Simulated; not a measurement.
# Lattice dynamics of SrNbO3 (Pm-3m), part 2 of 2

Aim: the vibrations of SrNbO3 (Pm-3m), their spectra, and whether the structure is stable.

DFT PBEsol, scalar-relativistic, plane waves, PAW; PAW set soft_1.

So far. Step 3 (Relaxing to small forces for the phonons): The forces vanish by symmetry and the pressure is -0.001 GPa, within the tolerances set. The cell now holds 12.97 Å³/atom. The relaxed cell has a = 4.018 Å (conventional setting).

### 4. Linear response at the zone centre

The zone centre comes first: it holds the modes that light can see, as far as symmetry allows. No field response is asked, since the mesh shows no gap.

File input.yaml:

```yaml
crystal:
  lattice:
    - [4.0179897552, 0.0, 0.0]
    - [0.0, 4.0179897552, 0.0]
    - [0.0, 0.0, 4.0179897552]
  atoms:
    - { symbol: Sr, position: [0.5, 0.5, 0.5] }
    - { symbol: Nb, position: [0.0, 0.0, 0.0] }
    - { symbol: O, position: [0.0, 0.5, 0.0] }
    - { symbol: O, position: [0.0, 0.0, 0.5] }
    - { symbol: O, position: [0.5, 0.0, 0.0] }
kpoints:
  mp_grid: { grid: [12, 12, 12] }
hamiltonian:
  xc: pbesol
  pseudopotentials: { kind: paw, paw: { folder: soft_1 }, xc_functional: pbe }
scf:
  occupations: { method: methfessel_paxton, width: 0.2 }
output:
  eigenvalues: true
phonons:
  method: dfpt
```

Command:

```console
$ dft run input.yaml --threads 4 --pin off --max-ram 10240MiB --backend cpu --events-out ev --progress --plain --runs-dir out
```

Numbers of over 12 decimals in the logs are rounded to 6 here.

The log of the run:

```text
zone centre: on kpoints.mp_grid the ground state, and the responses unless they are solved on pairs of k-points, stand on 343 of the mesh's 1728 k-points, reduced under 8 symmetry operations, with k and −k counted as one. Each operation leaves every solved displacement unchanged or reverses it
[...]
Crystal: 5 atoms, lattice volume = 64.867 Å³
Basis set: ecut = 420 eV, 1309 PW (Γ), exchange–correlation on 54×54×54 points (8 copies of the dense FFT grid, shifted against one another)
Bands: 26, of which v1, the nominal top of the filled ones, is band 21 counted from 1 (20 counted from 0)
Symmetry: 48 space group operations
k-points: 343 of 1728 (irreducible under 8 space group operations)
[...]
SCF iter   1: F=—  HF=-9677.812313 eV  |F-HF|=—  |Δ(HF+E_count)|=         —  Δρ=5.71e-2  dr2=2.37e0  ethr=3.10e-3  ⟨swp⟩=7.2  Hψ=109809  notcnv=0
[...]
SCF iter  12: F=-9677.217447 eV  HF=-9677.217447 eV  |F-HF|=3.64e-12  |Δ(HF+E_count)|=  7.28e-12  S|Δr|=    0.00e0  Δρ=3.33e-8  dr2=5.76e-13  ethr=1.00e-12  ⟨swp⟩=13.0  Hψ=54593  notcnv=0
SCF 1 converged in 12 iterations: F = -9677.217447 eV  dr2 = 5.76e-13
[...]
DFPT response loops at Γ: preconditioner auto → Kerker (q_TF=auto, 2.527 Å⁻¹) (partly filled bands, converged f_vac=0.001); β = 1.00, the filter's whole step (`scf.mixing.beta` (0.50) is not read by the response loops under this deck's `scf.mixing.preconditioner`; to damp them name `kerker` or `kerker_dos`, under which they read `scf.mixing.beta`, and type it under 1.00, their step now; both keys bind the ground state too); Broyden in place of MSR1
SCF converged after 12 iterations
[...]
Free energy (F): -9677.217447 eV
[...]
Internal energy: -9677.220363 eV  (E = F + TS)
E sigma→0 (E₀):  -9677.218176 eV
Entropy (-TS):   0.002915 eV (0.583 meV/atom)
Fermi energy:    13.704802 eV
[...]
--- Band table (eV; the first three rows and the last of 343) ---
  k-point 0: bands = [... 17 lower, 9.5727, 9.5727, 9.5727, 12.3868, 12.3868, 12.3868, 15.2652, 15.2652, ... 6 higher]
  k-point 1: bands = [... 17 lower, 9.3154, 9.5383, 9.5383, 12.4051, 12.5895, 12.5895, 15.3649, 15.3810, ... 6 higher]
  k-point 2: bands = [... 17 lower, 8.7495, 9.4766, 9.4766, 12.4563, 13.1034, 13.1034, 15.6423, 15.6955, ... 6 higher]
  k-point 342: bands = [... 17 lower, 9.9677, 9.9677, 9.9677, 16.3855, 16.3855, 16.3855, 16.5752, 16.5752, ... 6 higher]
--- Phonons (Γ-DFPT): 4 representative perturbations + reference, on 343 of 1728 k-points (Σ response iterations 12) ---
  k mesh reduced under 8 symmetry operations, with k and −k counted as one. Each operation leaves every solved displacement unchanged or reverses it
  ASR residual: 3.404e-4 → 0.000e0 eV/Å²; symmetrization residual: 3.625e-6 eV/Å²
  ASR residual per site (eV/Å²): 9.80e-6 3.40e-4 2.42e-4 2.42e-4 2.42e-4
  Γ frequencies (cm⁻¹): 0.00 0.00 0.00 88.68 88.68 88.68 290.53 290.53 290.53 360.02 360.02 360.02 618.14 618.14 618.14
  non-analytic LO–TO correction: not included (Born effective charges unavailable; polar crystals: no LO–TO splitting at Γ)
```

It took 36 s on 4 threads of Intel Xeon 6975P-C (Granite Rapids), shared host; peak memory 2 GiB.

Numbers from this step:

```yaml
sum_rule_residual_before_enforcement: 3.40e-4 eV/Å²
point_group: m-3m
highest_optical_mode_at_the_zone_centre_no_lo_to_term: 618.1 cm⁻¹
lowest_optical_zone_centre_mode: 88.68 cm⁻¹
```

Patterns of degenerate modes are one choice out of their space. The modes at Γ (shares of kinetic energy by element, %):

```csv
mode,frequency (cm⁻¹),symmetry,Sr %,Nb %,O %
1,0.0,acoustic,38,41,21
2,0.0,acoustic,38,41,21
3,0.0,acoustic,38,41,21
4,88.7,T1u,61,21,18
5,88.7,T1u,61,21,18
6,88.7,T1u,61,21,18
7,290.5,T2u,0,0,100
8,290.5,T2u,0,0,100
9,290.5,T2u,0,0,100
10,360.0,T1u,1,33,67
11,360.0,T1u,1,33,67
12,360.0,T1u,1,33,67
13,618.1,T1u,0,6,94
14,618.1,T1u,0,6,94
15,618.1,T1u,0,6,94
```

Displacements in mode 4 (88.7 cm⁻¹), the largest set to 1:
```
Sr1  0.00 -0.26  1.00
Nb2  0.00  0.15 -0.56
O3   0.00  0.16 -0.80
O4   0.00  0.21 -0.61
O5   0.00  0.21 -0.80
```

Displacements in mode 15 (618.1 cm⁻¹), the largest set to 1:
```
Sr1  0.00  0.00  0.00
Nb2  0.00 -0.05 -0.11
O3   0.00  0.45 -0.17
O4   0.00 -0.08  1.00
O5   0.00 -0.08 -0.17
```

Before it was imposed, the acoustic sum rule was missed by 3.4e-4 eV/Å². Small misses are needed for a sound result but don't prove that mesh and cutoff are converged. The lowest optical mode is real, 88.7 cm⁻¹.

### 5. Response at finite wavevector

Stability and thermal properties need the whole zone. Linear response on a 4×4×4 q mesh gives force constants as far as a supercell of that size would.

input.yaml, as its differences from that of step 4:

```diff
@@ -22 +22,8 @@
   method: dfpt
+  qmesh: [4, 4, 4]
+  temperatures: { t_max: 1000, t_step: 50 }
+  qpath:
+    path:
+      - [[0.0, 0.0, 0.0], [0.0, 0.5, 0.0], [0.5, 0.5, 0.0], [0.0, 0.0, 0.0], [0.5, 0.5, 0.5], [0.0, 0.5, 0.0]]
+      - [[0.5, 0.5, 0.5], [0.5, 0.5, 0.0]]
+    npoints: 10
```

The log of the run:

```text
[...]
Crystal: 5 atoms, lattice volume = 64.867 Å³
Basis set: ecut = 420 eV, 1309 PW (Γ), exchange–correlation on 54×54×54 points (8 copies of the dense FFT grid, shifted against one another)
Bands: 26, of which v1, the nominal top of the filled ones, is band 21 counted from 1 (20 counted from 0)
Symmetry: 48 space group operations
k-points: 84 of 1728
[...]
SCF iter   1: F=—  HF=-9677.812092 eV  |F-HF|=—  |Δ(HF+E_count)|=         —  Δρ=5.71e-2  dr2=2.37e0  ethr=3.10e-3  ⟨swp⟩=7.2  Hψ=26855  notcnv=0
[...]
SCF iter  11: F=-9677.217447 eV  HF=-9677.217447 eV  |F-HF|=7.28e-12  |Δ(HF+E_count)|=  2.35e-10  S|Δr|=    0.00e0  Δρ=1.47e-7  dr2=9.70e-12  ethr=1.00e-12  ⟨swp⟩=12.6  Hψ=16268  notcnv=0
SCF 1 converged in 11 iterations: F = -9677.217447 eV  dr2 = 9.70e-12
[...]
phonons: the bands overlap, so this run is a metal and interpolates without the dipole-dipole term. If the crystal is really an insulator or semiconductor, its LO-TO splitting is missing
NSCF: frozen V_eff on 84 k-points
[...]
DFPT response loops at q = (0, 0, 0) (fractional): preconditioner auto → Kerker (q_TF=auto, 2.527 Å⁻¹) (partly filled bands, converged f_vac=0.001); β = 1.00, the filter's whole step (`scf.mixing.beta` (0.50) is not read by the response loops under this deck's `scf.mixing.preconditioner`; to damp them name `kerker` or `kerker_dos`, under which they read `scf.mixing.beta`, and type it under 1.00, their step now; both keys bind the ground state too); Broyden in place of MSR1
[...]
SCF converged after 11 iterations
[...]
Free energy (F): -9677.217447 eV
[...]
Internal energy: -9677.220363 eV  (E = F + TS)
E sigma→0 (E₀):  -9677.218176 eV
Entropy (-TS):   0.002915 eV (0.583 meV/atom)
Fermi energy:    13.704802 eV
[...]
--- Band table (eV; the first three rows and the last of 84) ---
  k-point 0: bands = [... 17 lower, 9.5727, 9.5727, 9.5727, 12.3868, 12.3868, 12.3868, 15.2652, 15.2652, ... 6 higher]
  k-point 1: bands = [... 17 lower, 9.3154, 9.5383, 9.5383, 12.4051, 12.5895, 12.5895, 15.3649, 15.3810, ... 6 higher]
  k-point 2: bands = [... 17 lower, 8.7495, 9.4766, 9.4766, 12.4563, 13.1034, 13.1034, 15.6423, 15.6955, ... 6 higher]
  k-point 83: bands = [... 17 lower, 9.9677, 9.9677, 9.9677, 16.3855, 16.3855, 16.3855, 16.5752, 16.5752, ... 6 higher]
--- Phonons (Γ-DFPT): 4 representative perturbations + reference (Σ response iterations 12) ---
  ASR residual: 3.270e-4 → 0.000e0 eV/Å²; symmetrization residual: 3.423e-6 eV/Å²
  ASR residual per site (eV/Å²): 2.67e-4 3.27e-4 2.35e-4 2.35e-4 2.35e-4
[...]
--- Phonons (arbitrary-q DFPT): 10 irreducible q on the 4×4×4 mesh ---
  q = [0.0000, 0.0000, 0.0000] (star 1, of the zone-centre solve; hermiticity 2.95e-7, symmetrization 6.43e-14): -0.00 0.00 0.00 88.68 88.68 88.68 290.53 290.53 290.53 360.02 360.02 360.02 618.14 618.14 618.14
  q = [0.0000, 0.0000, 0.2500] (star 6, 9 solved perturbations in 4536 linear systems a pass and spin channel, the states on 588 of 1728 k-point pairs; hermiticity 4.17e-7, symmetrization 6.95e-14): 57.51 57.51 96.28 96.28 105.53 178.79 278.56 278.56 302.54 343.53 343.53 414.64 610.83 610.83 650.58
[...]
q = [0.0000, 0.2500, -0.5000] (star 12, 15 solved perturbations on 588 of 1728 k-point pairs; hermiticity 2.45e-7, symmetrization 1.53e-10): 69.41 81.43 106.55 133.18 137.39 200.59 248.18 279.43 304.79 358.71 370.75 442.97 595.54 639.36 678.97
[...]
sum rule: each row above includes the acoustic sum rule's correction from the zone centre's row sums; it moved no ω² by more than (2.00 cm⁻¹)²
  mesh force constants: q→R imaginary residual 1.03e-18; ASR residual 3.270e-4 → 0.000e0 eV/Å²; symmetrization residual 2.487e-14 eV/Å²
  interpolated dispersion: 62 rows × 15 modes
  density of states and harmonic sums: on the 16×16×16 q-mesh, interpolated from the force constants of a 4×4×4 supercell (no non-analytic term)
  largest difference from the sums on the solved wave vectors: F 1.22e-2 eV, S 1.31e-5 and C_V 5.16e-6 eV/K
  zero-point energy: 0.285386 eV/cell   skipped modes (ω ≤ 0): 54, of them read as no rigid motion or as one in doubt: 51 (2.227e-1 modes/cell left out, lowest -95.32 cm⁻¹)   left out of the sums: 1.49e-2 of the cell's modes: C_V's classical limit lies that fraction below 3 k_B per atom; for a crystal, a wire or a layer, F and S can be off by more, and a phonons.interpolated_qmesh denser along its periods is the remedy for the sampling
```

Elapsed: 15 min, on 4 threads; peak memory 5.9 GiB; 57 min of CPU time.

This step gave:

| Item | Value |
| --- | --- |
| sum-rule residual before enforcement | 3.27e-4 eV/Å² |
| lowest frequency on the path | -95.32 cm⁻¹ |
| highest frequency on the path or at a solved wavevector | 771.8 cm⁻¹ |
| lowest mode on the q mesh (acoustic modes at Γ apart) | -95.32 cm⁻¹ |

Frequencies (cm⁻¹) solved at each irreducible wavevector; negative means imaginary. Frequencies by wavevector, by row:

```
q in reciprocal lattice units  star  mode 1  mode 2  mode 3  mode 4  mode 13  mode 14  mode 15
                        0 0 0     1       0       0       0    88.7    618.1    618.1    618.1
                     0 0 0.25     6    57.5    57.5    96.3    96.3    610.8    610.8    650.6
                     0 0 -0.5     3    70.5    70.5   110.6   110.6    603.2    603.2    635.1
                  0 0.25 0.25    12    66.7    79.1   102.3     117    603.4    643.4    656.2
                  0 0.25 -0.5    12    69.4    81.4   106.5   133.2    595.5    639.4      679
                  0 -0.5 -0.5     3   -95.3    69.6    92.1    92.1    587.9    640.4    709.9
               0.25 0.25 0.25     8    81.8    81.8      92   147.5    642.5    642.5    661.6
               0.25 0.25 -0.5    12    81.1    84.7    97.8   134.2      645    652.8    702.9
               0.25 -0.5 -0.5     6   -94.5    84.9    94.8    94.8    659.3    673.4      739
               -0.5 -0.5 -0.5     1     -92     -92     -92    97.5    691.6    691.6    771.8
```

Interpolated from a 4×4×4 q mesh. The phonon branches at the labelled points (cm⁻¹):

| point | branch 1 | branch 2 | branch 3 | branch 4 | branch 12 | branch 13 | branch 14 | branch 15 |
| --- | --- | --- | --- | --- | --- | --- | --- | --- |
| Γ | 0 | 0 | 0 | 89 | 360 | 618 | 618 | 618 |
| halfway | 58 | 58 | 96 | 96 | 415 | 611 | 611 | 651 |
| X | 70 | 70 | 111 | 111 | 458 | 603 | 603 | 635 |
| halfway | 69 | 81 | 106 | 133 | 443 | 596 | 639 | 679 |
| M | -95 | 70 | 92 | 92 | 407 | 588 | 640 | 710 |
| halfway | 67 | 79 | 102 | 117 | 412 | 603 | 643 | 656 |
| Γ | 0 | 0 | 0 | 89 | 360 | 618 | 618 | 618 |
| halfway | 82 | 82 | 92 | 148 | 407 | 642 | 642 | 662 |
| R | -92 | -92 | -92 | 98 | 397 | 692 | 692 | 772 |
| halfway | 81 | 85 | 98 | 134 | 430 | 645 | 653 | 703 |
| X | 70 | 70 | 111 | 111 | 458 | 603 | 603 | 635 |
| jump to R | -92 | -92 | -92 | 98 | 397 | 692 | 692 | 772 |
| halfway | -94 | 85 | 95 | 95 | 402 | 659 | 673 | 739 |
| M | -95 | 70 | 92 | 92 | 407 | 588 | 640 | 710 |

Tetrahedra on a 16×16×16 mesh, mean over bins of 10 cm-1. Interpolated from a 4×4×4 q mesh. Table of phonon density of states by wavenumber; read off at these points:

wavenumber (cm⁻¹), phonon density of states (1/cm⁻¹/cell) and a bar:
```
      -95     0.0005 
      -65     0.0020 #
      -35     0.0019 #
       -5     0.0015 
       25     0.0023 #
       55     0.0083 ###
       75     0.0814 ##########################
       85     0.0514 ################
       95     0.0936 ##############################
      115     0.0281 #########
      145     0.0367 ############
      175     0.0120 ####
      205     0.0170 #####
      235     0.0228 #######
      265     0.0080 ###
      295     0.0559 ##################
      325     0.0078 ##
      355     0.0340 ###########
      385     0.0313 ##########
      415     0.0253 ########
      445     0.0100 ###
      475     0.0000 
      505     0.0000 
      535     0.0000 
      565     0.0000 
      595     0.0101 ###
      625     0.0264 ########
      645     0.0480 ###############
      655     0.0324 ##########
      685     0.0140 ####
      715     0.0065 ##
      745     0.0022 #
      775     0.0000
```

The partial phonon density of states has structure finer than the step of the table below, so its rows give means over 25 cm⁻¹, whole bins alone (the curve runs from -99.9 to 803 cm⁻¹). Peaks (cm⁻¹: height): Nb 155.5: 0.0135, 229.3: 0.0116, 297.4: 0.0211, 359.9: 0.00641; O -60.2: 0.00573, 127.1: 0.0171, 206.6: 0.0136, 286.1: 0.0347, 359.9: 0.0262, 615.3: 0.0304, 643.7: 0.0411; Sr 76.0: 0.0663.

Phonopy on the run's constants, 15x15x15 mesh, Gaussian sigma 6.4 cm-1. Interpolated from a 4×4×4 q mesh. Table of partial phonon density of states by wavenumber; means over each step; values in 1/cm⁻¹/cell:

| wavenumber (cm⁻¹) | Nb | O | Sr |
| --- | --- | --- | --- |
| -75 | 1.0e-5 | 0.00291 | 4.8e-6 |
| -50 | 1.7e-5 | 0.00230 | 2.1e-6 |
| -25 | 1.5e-5 | 0.00117 | 6.6e-6 |
| 0 | 3.5e-5 | 4.9e-4 | 3.0e-5 |
| 25 | 2.4e-4 | 5.3e-4 | 3.3e-4 |
| 50 | 0.00106 | 0.00239 | 0.00770 |
| 75 | 0.00178 | 0.00558 | 0.0564 |
| 100 | 0.00616 | 0.00550 | 0.0466 |
| 125 | 0.00984 | 0.0142 | 0.00513 |
| 150 | 0.0126 | 0.0143 | 0.00118 |
| 175 | 0.00704 | 0.0102 | 2.8e-4 |
| 200 | 0.00875 | 0.0107 | 3.2e-4 |
| 225 | 0.0103 | 0.0117 | 3.4e-4 |
| 250 | 0.00523 | 0.00842 | 1.3e-4 |
| 275 | 0.00528 | 0.0215 | 1.0e-4 |
| 300 | 0.0180 | 0.0280 | 2.1e-4 |
| 325 | 0.00600 | 0.0144 | 5.8e-5 |
| 350 | 0.00540 | 0.0233 | 2.1e-4 |
| 375 | 0.00588 | 0.0249 | 3.9e-4 |
| 400 | 0.00499 | 0.0190 | 3.1e-4 |
| 425 | 0.00519 | 0.0157 | 1.8e-4 |
| 450 | 0.00241 | 0.00511 | 4.1e-5 |
| 475 | 7.3e-5 | 1.4e-4 | 0 |
| 500 | 0 | 0 | 0 |
| 525 | 0 | 0 | 0 |
| 550 | 0 | 0 | 0 |
| 575 | 5.7e-5 | 7.2e-4 | 0 |
| 600 | 0.00125 | 0.0177 | 0 |
| 625 | 0.00141 | 0.0288 | 0 |
| 650 | 6.9e-4 | 0.0351 | 0 |
| 675 | 1.7e-4 | 0.0173 | 0 |
| 700 | 5.1e-5 | 0.00977 | 0 |
| 725 | 1.4e-5 | 0.00469 | 0 |
| 750 | 4.5e-6 | 0.00195 | 0 |
| 775 | 0 | 3.5e-4 | 0 |

Symmetry leaves 10 wavevectors to solve. The lowest mode among them, the acoustic zeros apart, lies at q = (0, -0.5, -0.5) and is imaginary, 95.3i cm⁻¹, so the energy falls along it.

### 6. Another isotope, element O, natural mass 15.999 amu

An isotope changes the mass and not the force constants, so no new electronic calculation is needed; the shifts show which modes move this element.

The same force constants with the mass of O changed from 15.999 to 17.999 u (phonopy, no LO-TO term). Both lists are sorted by frequency; levels can cross, so a row need not hold one and the same mode. Modes under 3 cm⁻¹ are left out. Isotope shifts, by row, the first 40 of 57 rows:

```csv
q,rank,natural mass (cm⁻¹),changed mass (cm⁻¹)
0 0 0,4,88.68,87.7
0 0 0,5,88.68,87.7
0 0 0,6,88.68,87.7
0 0 0,7,290.5,273.9
0 0 0,8,290.5,273.9
0 0 0,9,290.5,273.9
0 0 0,10,360,346.3
0 0 0,11,360,346.3
0 0 0,12,360,346.3
0 0 0,13,618.1,585.1
0 0 0,14,618.1,585.1
0 0 0,15,618.1,585.1
0 0 0.25,1,57.51,57.24
0 0 0.25,2,57.51,57.24
0 0 0.25,3,96.28,94.59
0 0 0.25,4,96.28,94.59
0 0 0.25,5,105.5,105.5
0 0 0.25,6,178.8,174.8
0 0 0.25,7,278.6,262.8
0 0 0.25,8,278.6,262.8
0 0 0.25,9,302.5,285.2
0 0 0.25,10,343.5,329.6
0 0 0.25,11,343.5,329.6
0 0 0.25,12,414.6,399.6
0 0 0.25,13,610.8,578.3
0 0 0.25,14,610.8,578.3
0 0 0.25,15,650.6,614.3
0 0 -0.5,1,70.51,70.49
0 0 -0.5,2,70.51,70.49
0 0 -0.5,3,110.6,108.6
0 0 -0.5,4,110.6,108.6
0 0 -0.5,5,130.6,130.6
0 0 -0.5,6,226.1,221.1
0 0 -0.5,7,273.1,257.6
0 0 -0.5,8,273.1,257.6
0 0 -0.5,9,311.6,293.8
0 0 -0.5,10,337.3,322.4
0 0 -0.5,11,337.3,322.4
0 0 -0.5,12,458.3,441.9
0 0 -0.5,13,603.2,571.2
```

A mode of this element alone would shift by -5.72 %. The highest zone-centre frequency without the field goes from 618.1 to 585.1 cm⁻¹ (-5.3 %). The product of the frequency ratios over all optical modes at Γ is 0.612; the product rule, (m/m′)^(3k/2) (M′/M)^(3/2) with k = 3 such atoms and M the mass of the cell, gives 0.612.

### 7. Isotope substitution, element Sr, natural mass 87.62 amu

The same for Sr, from 87.62 to 85.91 u.

The same force constants with the mass of Sr changed from 87.620 to 85.909 u (phonopy, no LO-TO term). Both lists are sorted by frequency; levels can cross, so a row need not hold one and the same mode. Modes under 3 cm⁻¹ are left out. Isotope shifts, by row, the first 40 of 57 rows:

| q | rank | natural mass (cm⁻¹) | changed mass (cm⁻¹) |
| --- | --- | --- | --- |
| 0 0 0 | 4 | 88.68 | 89.22 |
| 0 0 0 | 5 | 88.68 | 89.22 |
| 0 0 0 | 6 | 88.68 | 89.22 |
| 0 0 0 | 7 | 290.5 | 290.5 |
| 0 0 0 | 8 | 290.5 | 290.5 |
| 0 0 0 | 9 | 290.5 | 290.5 |
| 0 0 0 | 10 | 360 | 360 |
| 0 0 0 | 11 | 360 | 360 |
| 0 0 0 | 12 | 360 | 360 |
| 0 0 0 | 13 | 618.1 | 618.1 |
| 0 0 0 | 14 | 618.1 | 618.1 |
| 0 0 0 | 15 | 618.1 | 618.1 |
| 0 0 0.25 | 1 | 57.51 | 57.92 |
| 0 0 0.25 | 2 | 57.51 | 57.92 |
| 0 0 0.25 | 3 | 96.28 | 96.53 |
| 0 0 0.25 | 4 | 96.28 | 96.53 |
| 0 0 0.25 | 5 | 105.5 | 106.5 |
| 0 0 0.25 | 6 | 178.8 | 178.8 |
| 0 0 0.25 | 7 | 278.6 | 278.6 |
| 0 0 0.25 | 8 | 278.6 | 278.6 |
| 0 0 0.25 | 9 | 302.5 | 302.5 |
| 0 0 0.25 | 10 | 343.5 | 343.5 |
| 0 0 0.25 | 11 | 343.5 | 343.5 |
| 0 0 0.25 | 12 | 414.6 | 414.6 |
| 0 0 0.25 | 13 | 610.8 | 610.8 |
| 0 0 0.25 | 14 | 610.8 | 610.8 |
| 0 0 0.25 | 15 | 650.6 | 650.6 |
| 0 0 -0.5 | 1 | 70.51 | 71.21 |
| 0 0 -0.5 | 2 | 70.51 | 71.21 |
| 0 0 -0.5 | 3 | 110.6 | 110.6 |
| 0 0 -0.5 | 4 | 110.6 | 110.6 |
| 0 0 -0.5 | 5 | 130.6 | 131.9 |
| 0 0 -0.5 | 6 | 226.1 | 226.1 |
| 0 0 -0.5 | 7 | 273.1 | 273.1 |
| 0 0 -0.5 | 8 | 273.1 | 273.1 |
| 0 0 -0.5 | 9 | 311.6 | 311.6 |
| 0 0 -0.5 | 10 | 337.3 | 337.3 |
| 0 0 -0.5 | 11 | 337.3 | 337.3 |
| 0 0 -0.5 | 12 | 458.3 | 458.3 |
| 0 0 -0.5 | 13 | 603.2 | 603.2 |

A mode of this element alone would shift by +0.99 %. The highest zone-centre frequency without the field goes from 618.1 to 618.1 cm⁻¹ (+0.0 %). The product of the frequency ratios over all optical modes at Γ is 1.019; the product rule, (m/m′)^(3k/2) (M′/M)^(3/2) with k = 1 such atoms and M the mass of the cell, gives 1.018.

### 8. Outcome

* space group after relaxation (within 0.01 Å): Pm-3m
* volume per atom: 13.0 Å³
* electronic character: no gap on this mesh
* highest optical mode at the zone centre (no LO-TO term): 618 cm⁻¹
* lowest optical zone-centre mode: 88.7 cm⁻¹
* lowest mode on the q mesh (acoustic modes at Γ apart): -95.3 cm⁻¹
* highest frequency on the path or at a solved wavevector: 772 cm⁻¹
* imaginary modes on the 4×4×4 q mesh: yes

In words: Modes are clearly imaginary (beyond 10i cm⁻¹) at 3 of the 10 irreducible wavevectors, most at q = (0, -0.5, -0.5) (95.3i cm⁻¹), so this structure is not a minimum of the energy. The optical modes at Γ span 89 to 618 cm⁻¹. The highest mode in this list at Γ, 618.1 cm⁻¹, is mostly motion of O (94 % of the kinetic energy). With no gap, or one that is small against the smearing, the frequencies hang on the k mesh and the smearing, most of all near Kohn anomalies. The phonon runs are without spin polarisation, although the cell has an odd electron count. The PAW files were made for PBE and serve the other functionals too. These are harmonic frequencies at zero temperature: anharmonic shifts, linewidths and thermal expansion are left out.

[Logs are printed without paths, hosts, clocks, repeated set-up lines and the standing remarks that a program may print on its own settings, such as how far it seeks lower states.]

[Hosts, paths, dates, database ids (printed as entryN), source tags and the programs' standing remarks are cut or masked in the printed files.]
